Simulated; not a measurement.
# Charge state +1 of Cu_Si in SiC (F-43m), part 2 of 2

Wanted: the geometry of Cu_Si at charge +1 in SiC (F-43m), and the states that it brings. We take a cell of 54 host atoms with 1 Si taken out and 1 Cu put in.

Plane-wave PAW DFT, r2SCAN; relaxation and single points of a defect supercell at fixed charge in a uniform background.

So far: The structure; Relaxation, r2SCAN.

### Step 3. Single point on the relaxed structure

Level of this step: plane-wave PAW DFT, r2SCAN; single point of a charged defect supercell on the structure relaxed with r2SCAN; PAW set soft_1.

This run also reports how far each state near the gap is spread.

qp1.point/input.yaml

```yaml
crystal:
  checkpoint: "../qp1.relax.run"
  host: checkpoint
total_charge: 1
basis:
  ecutwfc: 500
  xc_grid: 2
hamiltonian:
  xc: r2scan
  pseudopotentials: { kind: paw, paw: { folder: soft_1 } }
kpoints:
  mp_grid: { grid: [2, 2, 2], shift: [0.5, 0.5, 0.5] }
scf:
  occupations: { method: fixed }
  max_iter: 60
output:
  forces: true
  eigenvalues: true
  charged_corrections:
    epsilon: 7.06
    static_epsilon: 10.43
    defect_position: [0.333333, 0.666667, 0.666667]
  eigenstates: { localisation: true }
  populations: true
checkpoint:
  read: "../qp1.relax.run"
  write: "../qp1.point.run"
  compress: false
  write_wavefunctions: false
  write_every: 100000
```

Started as:

```bash
$ dft run input.yaml --threads 4 --pin off --max-ram 7536MiB --backend cpu --events-out ev --progress --plain --runs-dir out
```

Numbers of over 12 decimals in the logs are rounded to 6 here.

The program printed:

```text
[...]
crystal.checkpoint: the structure is that of <dir>, a `relax` run, at its step 5: its result, under r2scan at a charge of 1 e; 54 atoms read, 0 with a starting moment; crystal.structure_sha256 for this input is
[...]
Crystal: 54 atoms, lattice volume = 558.142 Å³
Basis set: ecut = 500 eV, 14163 PW (Γ), exchange–correlation on 144×144×144 points (8 copies of the dense FFT grid, shifted against one another)
Bands: 169, of which v1, the nominal top of the filled ones, is band 115 counted from 1 (114 counted from 0)
Symmetry: 1 space group operations
[...]
k-points: 4 of 8 (time reversal used)
[...]
Stability of the state it starts from, as read at its close in the unpolarized treatment: not read negative (Ritz values of 1 − χ₀K, real part plus size of imaginary part, from 1.0 to 1.7, by its mixing steps under no symmetry)
[...]
SCF iter   1: F=—  HF=-30062.773377 eV  |F-HF|=—  |Δ(HF+E_count)|=         —  Δρ=1.21e-6  dr2=6.02e-9  dr2_τ=2.53e-10  ethr=8.31e-12  ⟨swp⟩=3.0  Hψ=1597  notcnv=0
[...]
SCF iter   2: F=-30062.773377 eV  HF=-30062.773377 eV  |F-HF|=1.99e-8  |Δ(HF+E_count)|=   3.41e-9  Δρ=2.32e-6  dr2=2.23e-8  dr2_τ=1.46e-10  ethr=2.62e-12  ⟨swp⟩=3.0  Hψ=1612  notcnv=0
SCF 1 converged in 2 iterations: F = -30062.773377 eV  dr2 = 2.23e-8
[...]
SCF converged after 2 iterations
Free energy (F): -30062.773377 eV
[...]
Internal energy: -30062.773377 eV  (E = F + TS)
E sigma→0 (E₀):  -30062.773377 eV
Fermi energy:    9.723991 eV
[...]
--- Forces (eV/Å), atoms counted from 1 ---
  atom   1  Si     0.00577220    -0.00421284    -0.00068887
  atom   2  C     -0.00444821     0.00021268    -0.00175583
  [... 15 atoms left out ...]
  atom  18  C     -0.00205336    -0.00270366    -0.00624707
  [... 6 atoms left out ...]
  atom  25  Si     0.00108151     0.00570278    -0.00790446
  [... 3 atoms left out ...]
  atom  29  Si     0.00016210     0.00499272    -0.00902791
  atom  30  C     -0.00054984     0.00015571    -0.00390881
  [... 3 atoms left out ...]
  atom  34  C     -0.00518006    -0.00468908    -0.00085906
  atom  35  Cu     0.00796603     0.00548832     0.00564456
  atom  36  C      0.00350574     0.00861001     0.00654673
  [... 10 atoms left out ...]
  atom  47  Si    -0.00480504     0.00770879    -0.00290419
  [... 3 atoms left out ...]
  atom  51  Si    -0.00183930    -0.00025794     0.00931712
  [... 1 atom left out ...]
  atom  53  Si    -0.00102319    -0.00320778    -0.00507665
  [... 1 atom left out ...]
  max |Σ_I F_I| component: 3.93e-3 eV/Å
--- Charged-cell corrections in eV (Makov–Payne, q = +1.000 e, ε = 7.060 of the electrons, 10.430 with the ions) ---
[...]
E_corr1          = +0.357746  (monopole, q²α_M/2εL)
  F Makov-Payne    = n/a  (the rows are of the electrons' constant alone; dft place-levels tells what screens the charge)
[...]
--- Band table (eV) ---
[...]
[... further k-points left out ...]
--- Löwdin populations: 54 sites ---
  site symbol       q [e]
     0     Si      2.9298
     1      C      4.9592
  [... 15 atoms left out ...]
    17      C      4.8930
  [... 6 atoms left out ...]
    24     Si      2.9504
  [... 3 atoms left out ...]
    28     Si      2.9478
    29      C      4.8930
  [... 3 atoms left out ...]
    33      C      4.8931
    34     Cu     17.9492
    35      C      4.8829
  [... 10 atoms left out ...]
    46     Si      2.9502
  [... 3 atoms left out ...]
    50     Si      2.9503
  [... 1 atom left out ...]
    52     Si      2.9454
  [... 1 atom left out ...]
  spilling = 0.009574 (of n_electrons = 230.000000)
```

Wall time 21 s (4 threads of Arm Neoverse V2, shared host); peak memory 2.5 GiB; 79 s of CPU time.

From eigenstates.tsv, first k-point; energies on the run's zero. The participation number counts the atoms that a state is spread over, of 54; bands count from 0.

```tsv
spin	band	energy (eV)	occupation	participation	largest share on	share
both	109	8.588	2.00	32.9	C10	0.06
both	110	8.719	2.00	36.5	C36	0.05
both	111	8.719	2.00	36.5	C36	0.05
both	112	9.149	2.00	32.8	C10	0.05
both	113	9.150	2.00	32.8	C10	0.05
both	114	9.724	2.00	6.8	C36	0.28
both	115	10.151	0.00	7.9	C18	0.21
both	116	10.151	0.00	7.9	C34	0.25
both	117	12.422	0.00	49.1	Si9	0.03
both	118	12.461	0.00	48.6	Si9	0.03
both	119	12.461	0.00	48.6	Si9	0.03
```

Under r2SCAN at the first k-point of a 2×2×2 shifted mesh, the highest filled state is spread over 7 of 54 atoms, and the lowest empty one, 0.43 eV above it, is spread over 8 of 54 atoms.

Valence electrons by atom (Löwdin), nearest atoms first, with the excess over far atoms of the same element, which can also hold differences between inequivalent host sites (the log counts sites from 0):

```tsv
atom	distance from the centre (Å)	electrons	excess
Cu35	0.01	17.949	-
C30	2.00	4.893	-0.049
C34	2.00	4.893	-0.049
C36	2.00	4.883	-0.059
C18	2.00	4.893	-0.049
Si47	3.08	2.950	0.019
Si29	3.08	2.948	0.016
Si25	3.08	2.950	0.019
```

From the caveats of place-levels on the r2SCAN run of this state at a 2×2×2 shifted mesh, each cut to its opening words:

- charge +1: it parts from the run at its places by a charge that spreads by about 1.3 Å along one vector (1.3 Å or more is wide), by its potential at epsilon 7.06, taken [...]
- charge +1: its alignment with the host at atomic sites is doubtful: the mean over the far sites moves by -0.2296 eV from their farther parts to their nearer, more than [...]

### Step 4. Results

| Property | Result |
| --- | --- |
| charge | +1 |
| total moment | none, the run has no spin polarisation |
| energy gained in the first finished relaxation of this state as set up | 2.19 eV, from the randomly displaced start |
| largest displacement from the ideal sites | 0.12 Å |
| neighbours of Cu35 | C 2.00, C 2.00, C 2.00, C 2.01, Si 3.07, Si 3.07, Si 3.07, Si 3.09, Si 3.09, Si 3.09, Si 3.09, Si 3.09, Si 3.09, Si 3.10 Å |
| correction by place-levels, image charge and alignment (r2SCAN) | 0.18 eV |
| move of Cu35 off its site | 0.02 Å |
| highest filled state at the first k-point | spread over 7 of 54 atoms |
| lowest empty state at the first k-point | 0.43 eV above it, spread over 8 of 54 atoms |

In words: At charge +1 the cell relaxes by 2.19 eV from its start (a figure that depends in part on that start) in its first finished relaxation; after the last one (r2SCAN) atoms stand up to 0.12 Å from the ideal sites; at the first k-point the highest filled state is spread over 7 of 54 atoms and the lowest empty one lies 0.43 eV above it. place-levels (r2SCAN) holds charge +1 at 0 μB (lowest) and 2 μB (0.22 eV over the lowest), and puts (+1/0) at 0.35 eV above the valence top, with a gap of 1.71 eV. The energy fell by 2.194 eV from the randomly displaced start; against the sites as typed, C18 ends farthest off, by 0.12 Å, once the mean shift is taken out. Against a neutral run at the same places, place-levels reads the difference in charge as narrow (1.31 Å where it is widest against the cell, wide from 1.31 Å); the carrier so read can be that of either run. Keep in mind: r2SCAN makes the gap too small and tends to spread out bound carriers.

[Logs are printed without paths, hosts, clocks, repeated set-up lines and the standing remarks that a program may print on its own settings, such as how far it seeks lower states.]

[Hosts, paths, dates, database ids (printed as entryN), source tags and the programs' standing remarks are cut or masked in the printed files.]

[A defect's name tells the site on which it was built; relaxed atoms can leave that site.]

[For some hosts the program warned that the k-mesh of the response run may be too coarse for force constants and the static dielectric constant; such warnings are not shown here.]
